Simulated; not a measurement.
# GaN (F-43m): H_i (bond centre, by N), q = +1, part 2 of 2

One charge state (+1) of a hydrogen interstitial in GaN (F-43m), run in a cell of 54 host atoms with 1 H put in.

Plane-wave PAW DFT, r2SCAN and HSE06; relaxation and single points of a defect supercell at fixed charge in a uniform background.

So far: Starting point; Relaxation, r2SCAN; Levels and charges at this geometry.

## 3. Levels and charges at this geometry (continued)

Level of this step: plane-wave PAW DFT, r2SCAN; single point of a supercell at fixed charge in a uniform background; PAW set soft_1.

States next to the filling edge at the first k-point, on the run's own zero (eigenstates.tsv). The participation number counts the atoms that a state is spread over, of 55; bands count from 0.

```csv
spin,band,energy (eV),occupation,participation,largest share on,share
both,237,8.680,2.00,30.2,N54,0.06
both,238,8.688,2.00,33.1,N12,0.04
both,239,8.928,2.00,36.5,N38,0.04
both,240,8.928,2.00,36.5,N14,0.04
both,241,9.391,2.00,34.0,N42,0.04
both,242,9.391,2.00,34.0,N18,0.04
both,243,12.252,0.00,53.8,Ga27,0.03
both,244,13.894,0.00,33.2,Ga27,0.11
both,245,14.046,0.00,47.8,N28,0.04
both,246,14.111,0.00,50.4,Ga33,0.03
both,247,14.111,0.00,50.4,Ga45,0.03
```

Under r2SCAN at the first k-point of a 2×2×2 shifted mesh, the highest filled state is spread over 34 of 55 atoms, and the lowest empty one, 2.86 eV above it, is spread over 54 of 55 atoms.

## 4. Single point, HSE06

Exact exchange opens the gap and lessens the self-interaction that spreads bound carriers; this run is a single point, since a relaxation would cost many times more. This run also reports how far each state near the gap is spread.

The input, qp1.hybm/input.yaml:

```yaml
crystal:
  checkpoint: "../qp1.relax.run"
  host: checkpoint
total_charge: 1
basis:
  ecutwfc: 420
  xc_grid: 2
hamiltonian:
  xc: hse06
  pseudopotentials: { kind: paw, paw: { folder: soft_1 } }
kpoints:
  mp_grid: { grid: [2, 2, 2], shift: [0.5, 0.5, 0.5] }
scf:
  occupations: { method: fixed }
  max_iter: 60
output:
  forces: true
  charged_corrections:
    epsilon: 6.0
    static_epsilon: 10.56
    defect_position: [0.375, 0.541667, 0.375]
  eigenvalues: true
  eigenstates: { localisation: true }
checkpoint:
  write: "../qp1.hybm.run"
  compress: false
  write_wavefunctions: false
  write_every: 100000
```

Launch:

```
> dft run input.yaml --threads 32 --pin off --max-ram 84787MiB --backend cuda --events-out ev --progress --plain --runs-dir out --max-vram 78GiB
```

Numbers of over 12 decimals in the logs are rounded to 6 here.

What it wrote:

```text
[...]
davidson cushion auto → on  (no smearing: the cushion is to keep the highest requested band from converging to the state above it; pin scf.eigensolver.cushion to override)
[...]
Crystal: 55 atoms, lattice volume = 614.353 Å³
Basis set: ecut = 420 eV, 12039 PW (Γ), exchange–correlation on 128×128×128 points (8 copies of the dense FFT grid, shifted against one another)
Bands: 298, of which v1, the nominal top of the filled ones, is band 243 counted from 1 (242 counted from 0)
Symmetry: 1 space group operations
[...]
k-points: 4 of 8 (time reversal used)
[...]
SCF iter   1: F=—  HF=-112578.745438 eV  |Δ(HF+E_count)|=         —  Δρ=1.21e-1  dr2=7.41e1  Hψ=3541
[...]
SCF iter   2: F=—  HF=-112562.681591 eV  |Δ(HF+E_count)|=    1.61e1  Δρ=6.29e-2  dr2=1.54e1  Hψ=3205
[...]
SCF 3 converged in 5 iterations: F = -112572.116098 eV  dr2 = 8.48e-8
[...]
hybrid outer 2: dexx = +1.659e-5 eV, tail = 7.17e-7 eV, Δε = 4.50e-3 eV (about 1.41e-4 eV left of the loop's levels), ΔF = 3.05e-3 eV/Å (tail 8.13e-4)
hybrid SCF converged: 2 outer / 12 inner (+8 warm-up), last move |dexx| = 1.66e-5 eV, tail = 7.17e-7 eV
Stability not checked: this state was not tested for a lower state beside it, because the functional holds exact exchange (a hybrid, or Hartree-Fock), whose exchange loop this test does not read (fock_operator; see scf.lower_state_search)
Free energy (F): -112572.116093 eV
[...]
Internal energy: -112572.116093 eV  (E = F + TS)
E sigma→0 (E₀):  -112572.116093 eV
Fermi energy:    8.828394 eV
[...]
--- Forces (eV/Å), atoms counted from 1 ---
  atom   1  Ga    -0.00086496    -0.00005894    -0.00094248
  atom   2  N      0.00188302     0.00323643     0.00241193
  [... 4 atoms left out ...]
  [... 49 more lines of this table ...]
  max |Σ_I F_I| component: 7.70e-5 eV/Å
[...]
E_corr1          = +0.407697  (monopole, q²α_M/2εL)
[...]
--- Band table (eV) ---
[...]
```

Wall time 15 s (1 × NVIDIA GB200 with 32 threads of Arm Neoverse V2, shared host); peak memory 3.5 GiB; 80 s of CPU time.

Reading the cycles: dr2 is the Hartree energy of the density residual (eV), the measure of convergence; HF is the Harris–Foulkes estimate of the energy, which meets the free energy F at convergence.

Under HSE06 at a 2×2×2 shifted mesh the largest force component on this structure is 0.03 eV/Å.

Under HSE06 at the first k-point of a 2×2×2 shifted mesh, the highest filled state is spread over 34 of 55 atoms, and the lowest empty one, 3.68 eV above it, is spread over 54 of 55 atoms.

From the caveats of place-levels on the HSE06 run of this state at a 2×2×2 shifted mesh, each cut to its opening words:

- charge +1: how wide its charge is, is not read beside other atoms or cores, and a band state would take no correction
- charge +1: the far atoms show a dipole or second moment of the defect's charge, for which the correction takes or leaves out 0.057 eV: further moments aren't read, and [...]
- charge +1: its displacements don't fall off away from the defect: farther atoms stand 0.012 Å off the host's places

## 5. Results

* charge: +1
* total moment: none, the run has no spin polarisation
* energy gained in the first finished relaxation of this state as set up: 11.40 eV, from the start as set up
* largest displacement from the places given at the start (r2SCAN): 1.23 Å
* neighbours of H55 (r2SCAN): N 1.03, Ga 2.06, Ga 2.06, Ga 2.06, N 2.31, N 2.32, N 2.32 Å
* correction by place-levels, image charge and alignment (HSE06): 0.27 eV
* highest filled state at the first k-point (r2SCAN, 2×2×2 shifted mesh): spread over 34 of 55 atoms
* lowest empty state at the first k-point (r2SCAN, 2×2×2 shifted mesh): 2.86 eV above it, spread over 54 of 55 atoms
* highest filled state at the first k-point (HSE06, 2×2×2 shifted mesh): spread over 34 of 55 atoms
* lowest empty state at the first k-point (HSE06, 2×2×2 shifted mesh): 3.68 eV above it, spread over 54 of 55 atoms

What this shows: At charge +1 the cell relaxes by 11.40 eV from its start (a figure that depends in part on that start) in its first finished relaxation; after the last one (r2SCAN) atoms stand up to 1.23 Å from the places given at the start; at the first k-point (r2SCAN, 2×2×2 shifted mesh) the highest filled state is spread over 34 of 55 atoms and the lowest empty one lies 2.86 eV above it. place-levels (HSE06) holds charge +1 at 0 μB, and puts (+1/0) at 3.78 eV (no change of the lowest state) above the valence top, with a gap of 3.00 eV. The energy fell by 11.398 eV from the randomly displaced start; against the sites as typed, H55 ends farthest off, by 1.23 Å, once the mean shift is taken out. H55 ends 1.24 Å from where it was put, so the defect's name tells the start alone. Limits (r2SCAN results): r2SCAN makes the gap too small and tends to spread out bound carriers.

[Logs are printed without paths, hosts, clocks, repeated set-up lines and the standing remarks that a program may print on its own settings, such as how far it seeks lower states.]

[Hosts, paths, dates, database ids (printed as entryN), source tags and the programs' standing remarks are cut or masked in the printed files.]

[A defect's name tells the site on which it was built; relaxed atoms can leave that site.]

[For some hosts the program warned that the k-mesh of the response run may be too coarse for force constants and the static dielectric constant; such warnings are not shown here.]
